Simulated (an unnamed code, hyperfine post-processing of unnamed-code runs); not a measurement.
# 7Li NMR of paramagnetic Li2MnO3

Wanted: contact shifts and dipolar anisotropies of 7Li and 17O in paramagnetic Li2MnO3 at 340 K.

What was measured: Weiss constant -34 K, 6Li shift 734 ppm at 323 K, 6Li shift 755 ppm at 323 K and 6Li shift 1461 ppm at 323 K, in “Optimizing the Ueff value for DFT+U calculation of paramagnetic solid-state NMR shifts by double Fermi-contact-shift verification” (2019; arXiv:1907.10276), quoting earlier work.

Main program and level: unnamed code; DFT, PBEsol+U, plane-wave PAW, default files (PAW set soft_2), collinear spin, scalar-relativistic.

This is a report of a sequence of runs, with most program output left out.

## Step 1: The starting structure

The structure is monoclinic, space group C2/m (No. 12). The conventional cell has a = 4.917 Å, b = 8.507 Å, c = 5.012 Å, α = 90.00°, β = 109.38°, γ = 90.00°. Nearest to Mn lie 6 O at 1.90 to 1.92 Å. O has 2 Mn at 1.90 to 1.91 Å and 4 Li at 2.03 to 2.15 Å nearest. O has 2 Mn at 1.92 Å and 4 Li at 2.00 to 2.10 Å nearest. Nearest to Li lie 6 O at 2.03 to 2.15 Å. Nearest to Li lie 6 O at 2.00 to 2.14 Å. Nearest to Li lie 6 O at 2.05 to 2.06 Å. Farther neighbours and most contacts between anions are not listed.

As a file:

```cif
data_structure
_symmetry_space_group_name_H-M 'P 1'
_symmetry_Int_Tables_number 1
_cell_length_a 4.9126
_cell_length_b 4.9126
_cell_length_c 5.0117
_cell_angle_alpha 99.556
_cell_angle_beta 99.556
_cell_angle_gamma 119.946
_cell_volume 98.87
loop_
_atom_site_label
_atom_site_type_symbol
_atom_site_fract_x
_atom_site_fract_y
_atom_site_fract_z
_atom_site_occupancy
Mn1 Mn 0.16709 0.83291 0.00000 1
Mn2 Mn 0.83291 0.16709 0.00000 1
O3 O 0.57535 0.93203 0.22418 1
O4 O 0.06797 0.42465 0.77582 1
O5 O 0.42465 0.06797 0.77582 1
O6 O 0.93203 0.57535 0.22418 1
O7 O 0.78007 0.78007 0.77253 1
O8 O 0.21993 0.21993 0.22747 1
Li9 Li 0.66145 0.33855 0.50000 1
Li10 Li 0.33855 0.66145 0.50000 1
Li11 Li 0.00000 0.00000 0.50000 1
Li12 Li 0.50000 0.50000 0.00000 1
```

## Step 2: All moments parallel

The hyperfine field is read from the state with all Mn moments parallel, which stands for the saturated paramagnet. A Hubbard U holds the open shell closer to the ion than the plain functional does, which changes how much spin reaches the ligands.

The input, input.yaml:

```yaml
crystal:
  lattice:
    - [2.4583, -4.25325, 0.0]
    - [2.4583, 4.25325, 0.0]
    - [-1.6627116951, 0.0, 4.7278458846]
  atoms:
    - { symbol: Mn, position: [0.1670874961, 0.8329125039, 0.0], spin: 3.0 }
    - { symbol: Mn, position: [0.8329125039, 0.1670874961, 0.0], spin: 3.0 }
    - { symbol: O, position: [0.575352386, 0.9320316261, 0.2241777847] }
    - { symbol: O, position: [0.0679683739, 0.424647614, 0.7758222153] }
    - { symbol: O, position: [0.424647614, 0.0679683739, 0.7758222153] }
    - { symbol: O, position: [0.9320316261, 0.575352386, 0.2241777847] }
    - { symbol: O, position: [0.7800712073, 0.7800712073, 0.7725253311] }
    - { symbol: O, position: [0.2199287927, 0.2199287927, 0.2274746689] }
    - { symbol: Li, position: [0.6614475193, 0.3385524807, 0.5] }
    - { symbol: Li, position: [0.3385524807, 0.6614475193, 0.5] }
    - { symbol: Li, position: [0.0, 0.0, 0.5] }
    - { symbol: Li, position: [0.5, 0.5, 0.0] }
magnetization:
  spin_polarized: true
kpoints:
  mp_grid: { grid: [5, 5, 5] }
scf:
  lower_state_search: "off"
  occupations: { method: fermi_dirac, width: 0.02 }
hamiltonian:
  xc: pbesol
  hubbard: [{ species: Mn, l: d, u_eff: 3.9 }]
output:
  efg:
    contact_densities: true
    quadrupole_moments_barn: { Mn: 0.33, O: -0.02558, Li: -0.0401 }
  forces: false
  write_density: true
  write_potential: true
  elf: true
  volumetric_format: npy
```

On the command line:

```sh
$ dft run input.yaml --threads 4 --pin off --max-ram 8192MiB --backend cpu --events-out ev --progress --plain --runs-dir out
```

The job ended after 34 s (4 threads of Intel Xeon at 2.80GHz (Skylake/Cascade Lake), shared host; peak memory 0.78 GiB; 92 s of CPU time).

The cell holds 6.00 μB on 2 Mn, so S = 1.50. The contact field is B = (2μ₀/3) μB ρ_s, 7.769 T for 1 e/Å³, and A_iso = γB/(2πS) sums over all ions. The valence part leaves out the polarisation of the shells that the files keep in the core (H has none; for Li and Na most or all inner electrons count as valence):

```csv
site,atom,atoms in cell,links to Mn,field (T),valence part (T),A_iso (MHz)
Li(1),9,2,8 Mn through links of 91 to 95° (8) and 172° (4),0.261,0.257,2.88
Li(2),11,1,8 Mn through links of 91 to 95° (8) and 173° (4),0.275,0.271,3.04
Li(3),12,1,6 Mn through links of 91° (12),0.540,0.536,5.96
O(1),3,4,bonded to 2 Mn at 1.90 Å,0.460,-0.0261,-1.77
O(2),7,2,bonded to 2 Mn at 1.92 Å,0.300,-0.139,-1.16
```

Spin density in the ac plane of the conventional cell at fractional y = 0.161, with atoms of Mn and O and Li within 0.2 Å of it.

Ten even steps from '0' (-0.1 e/Å³) to '9' (5.2 e/Å³), each cell a mean:
```
61000000000026
10000000000012
00000000000000
00000000000000
00000000000000
00000000000000
00000000000000
00000000000000
00000000000000
00000000000000
00000000000000
10000000000000
42100000000001
94100000000016
```
Columns run along a (4.9 Å), rows up along c (5.0 Å), edges of the conventional cell, whose origin can differ from the input's. Atoms in or near the plane, at fractional coordinates: Mn at (0.00, 0.00), O at (0.75, 0.22), O at (0.25, 0.78), Li at (0.50, 0.50).

## Step 3: One ion reversed at a time

Above the ordering point the moments are not free: their couplings set the Weiss constant, which scales every shift. Reversing one ion measures these couplings, and shows at once how much of each shift that ion sends.

Changes to input.yaml since step 2:

```diff
@@ -6,4 +6,4 @@
   atoms:
-    - { symbol: Mn, position: [0.1670874961, 0.8329125039, 0.0], spin: 3.0 }
-    - { symbol: Mn, position: [0.8329125039, 0.1670874961, 0.0], spin: 3.0 }
+    - { symbol: Mn, position: [0.1670874961, 0.8329125039, 0.0], spin: -2.7 }
+    - { symbol: Mn, position: [0.8329125039, 0.1670874961, 0.0], spin: 2.7 }
     - { symbol: O, position: [0.575352386, 0.9320316261, 0.2241777847] }
@@ -33,5 +33 @@
   forces: false
-  write_density: true
-  write_potential: true
-  elf: true
-  volumetric_format: npy
```

Elapsed: 50 s, on 4 threads; peak memory 0.72 GiB; 1.9 min of CPU time.

The parallel state has -11918.5772 eV at zero smearing. Each flip reverses one ion with all its periodic images. It gives an energy and, by half the change of the contact field, the share of that set of ions in each shift at 340 K (ppm; atoms of one site can get unlike shares):

```csv
atom reversed,energy (eV),change (meV),Li(1),Li(2),Li(3),O(1),O(2)
Mn1,-11918.5524,24.8,341 / 441,412,808,572 / 805,449
```

In mean-field theory Θ = ΔE (S + 1) / (6 S k_B): Θ = 80 K. Couplings between an ion and its own images are missing, but in this cell they lie beyond the nearest magnetic neighbours. The measured Θ = -34 K is used for the shifts.

## Step 4: Cost against result

Spin transfer to the ligands hangs on how far the functional delocalises the open shell, so other levels show how much the fields depend on it.

Contact fields (T) with all moments parallel; times on 4 threads of Intel Xeon at 2.80GHz (Skylake/Cascade Lake), shared host. B3LYP ran on a 4×4×3 mesh, against 5×5×5 for the first row. Each level takes the cutoff that its files ask for.

```csv
level,moment (μB),time,Li(1),Li(2),Li(3),O(1),O(2)
PBEsol +U Mn 3.9 eV,6.00,34 s,0.261,0.275,0.540,0.460,0.300
r2SCAN,6.00,57 s,0.255,0.262,0.523,1.38,1.27
r2SCAN +U Mn 2 eV,6.00,52 s,0.222,0.232,0.479,1.03,0.931
B3LYP,6.00,2 min,0.244,0.250,0.504,0.839,0.728
```

## Step 5: Scaling to the paramagnet

The shift is δ = B · g μB (S + 1) / (3 k_B (T − Θ)) with g = 2; at 340 K and Θ = -34 K one tesla gives 2993 ppm. The anisotropy is a sum over point dipoles on the Mn ions, scaled alike; on atoms bound to Mn, spin in their own p shell adds an anisotropy that this leaves out.

```csv
site,nucleus,δ_iso (ppm),with Θ = 0,with the calculated Θ,reduced anisotropy (ppm),asymmetry
Li(1),7Li,781,859,1120,1280,0.21
Li(2),7Li,824,906,1190,1390,0.62
Li(3),7Li,1620,1780,2330,-1840,0.02
O(1),17O,1380,1510,1980,-2300,0.43
O(2),17O,898,988,1290,-2240,0.49
```

The reduced anisotropy is δ_zz − δ_iso, with zz the principal value farthest from δ_iso.

7Li MAS at 11.7 T (193.6 MHz), 40 kHz, 340 K; contact and dipolar shift alone, no orbital or quadrupolar part; the isotropic lines and the strongest sidebands, 30 of 43 lines. Lines of the NMR spectrum (strongest = 100):

```csv
position (ppm),label,intensity
-45.0,Li(1) -4,14
-2.4,Li(2) -4,17
161.5,Li(1) -3,55
204.2,Li(2) -3,23
368.1,Li(1) -2,100
377.4,Li(3) -6,12
410.8,Li(2) -2,28
574.7,Li(1) -1,62
617.3,Li(2) -1,26
781.3,Li(1) centre,39
790.6,Li(3) -4,11
823.9,Li(2) centre,24
987.9,Li(1) +1,24
1030.5,Li(2) +1,20
1194.5,Li(1) +2,36
1203.8,Li(3) -2,17
1237.1,Li(2) +2,10
1401.1,Li(1) +3,30
1410.3,Li(3) -1,14
1443.7,Li(2) +3,16
1607.7,Li(1) +4,34
1616.9,Li(3) centre,7.9
1650.3,Li(2) +4,16
1814.3,Li(1) +5,20
1823.5,Li(3) +1,14
1856.9,Li(2) +5,13
2030.1,Li(3) +2,24
2236.7,Li(3) +3,39
2443.3,Li(3) +4,31
2649.9,Li(3) +5,9.4
```

17O MAS at 11.7 T (67.6 MHz), 40 kHz, 340 K; contact and dipolar shift alone, no orbital or quadrupolar part; lines under 1.5 % of the strongest are left out. NMR lines, with heights relative to the strongest:

```csv
position (ppm),label,intensity
-1584.1,O(1) -5,2.0
-1470.1,O(2) -4,3.6
-992.0,O(1) -4,8.0
-878.1,O(2) -3,10
-400.0,O(1) -3,22
-286.0,O(2) -2,22
192.1,O(1) -2,46
306.1,O(2) -1,19
784.2,O(1) -1,34
898.2,O(2) centre,28
1376.3,O(1) centre,54
1490.2,O(2) +1,49
1968.4,O(1) +1,100
2082.3,O(2) +2,21
2560.4,O(1) +2,45
2674.4,O(2) +3,5.7
3152.5,O(1) +3,11
3744.6,O(1) +4,2.4
```

## Step 6: A run that failed

One trial run was spoilt on purpose (a moment without spin polarisation).

Changes to input.yaml since step 3:

```diff
@@ -6,4 +6,4 @@
   atoms:
-    - { symbol: Mn, position: [0.1670874961, 0.8329125039, 0.0], spin: -2.7 }
-    - { symbol: Mn, position: [0.8329125039, 0.1670874961, 0.0], spin: 2.7 }
+    - { symbol: Mn, position: [0.1670874961, 0.8329125039, 0.0], spin: 2.0 }
+    - { symbol: Mn, position: [0.8329125039, 0.1670874961, 0.0], spin: 3.0 }
     - { symbol: O, position: [0.575352386, 0.9320316261, 0.2241777847] }
@@ -18,4 +18,2 @@
     - { symbol: Li, position: [0.5, 0.5, 0.0] }
-magnetization:
-  spin_polarized: true
 kpoints:
@@ -25,2 +23,3 @@
   occupations: { method: fermi_dirac, width: 0.02 }
+  max_iter: 50
 hamiltonian:
@@ -32,2 +31,2 @@
     quadrupole_moments_barn: { Mn: 0.33, O: -0.02558, Li: -0.0401 }
-  forces: false
+  forces: true
```

The job ended after 0.06 s (4 threads; peak memory 0.054 GiB).

The program refused it. It gives no fields.

## Step 7: Calculated and measured

```csv
quantity,T (K),measured,calculated
Weiss constant (K),-,-34,80
6Li shift of Li(1) (ppm),323,734,819
6Li shift of Li(2) (ppm),323,755,863
6Li shift of Li(3) (ppm),323,1461,1690
```

Shifts are scaled to the temperature of each measurement with the measured Θ. Measured shifts also hold the orbital part, which is left out here. Where the paper names no sites, lines are matched to sites by their order.

## Step 8: Outcome

| Property | Result |
| --- | --- |
| spin of Mn | 1.50 |
| Weiss constant, mean field (rough, not used) | 80 K |
| 7Li contact shift at 340 K, Θ = -34 K | 781, 824, 1620 ppm |
| 17O contact shift at 340 K, Θ = -34 K | 1380, 898 ppm |

What this shows: At 340 K the Mn moments shift 7Li on Li(1) by 781 ppm, 7Li on Li(2) by 824 ppm, 7Li on Li(3) by 1620 ppm, 17O on O(1) by 1380 ppm and 17O on O(2) by 898 ppm, scaled with the measured Θ. Verdict, on shifts over 150 ppm: 6Li is off by +12 % to +16 %. The calculated Θ has the wrong sign against the measured -34 K, so the measured value scales the shifts. Over the levels shown that keep the moment, the field at Li(1) runs from 0.222 T (r2SCAN +U Mn 2 eV) to 0.261 T (PBEsol +U Mn 3.9 eV). 1 further run of this session (trial settings, or flips that did not finish) is not shown. All this holds only well above the ordering temperature and the strongest exchange, neither of which is computed. The orbital (chemical) shift and the pseudocontact shift from g anisotropy are not included. For anions bound to the magnetic ion the point-dipole anisotropy lacks the spin in their own p orbitals, and their lines are broad and relax fast. On O(1) and O(2) total and valence fields differ by over a quarter of the total (by up to 1.5 times the total); that core part hangs on the functional and on the program's treatment of the cores, and where it exceeds the total neither size nor sign of the shift is settled. The dipole sum is for a spherical crystallite; bulk susceptibility, which broadens real lines, and quadrupolar couplings are left out.

[Logs are printed without paths, hosts, clocks, repeated set-up lines and the standing remarks that a program may print on its own settings, such as how far it seeks lower states.]

[Hosts, paths, dates, database ids (printed as entryN), source tags and the programs' standing remarks are cut or masked in the printed files.]
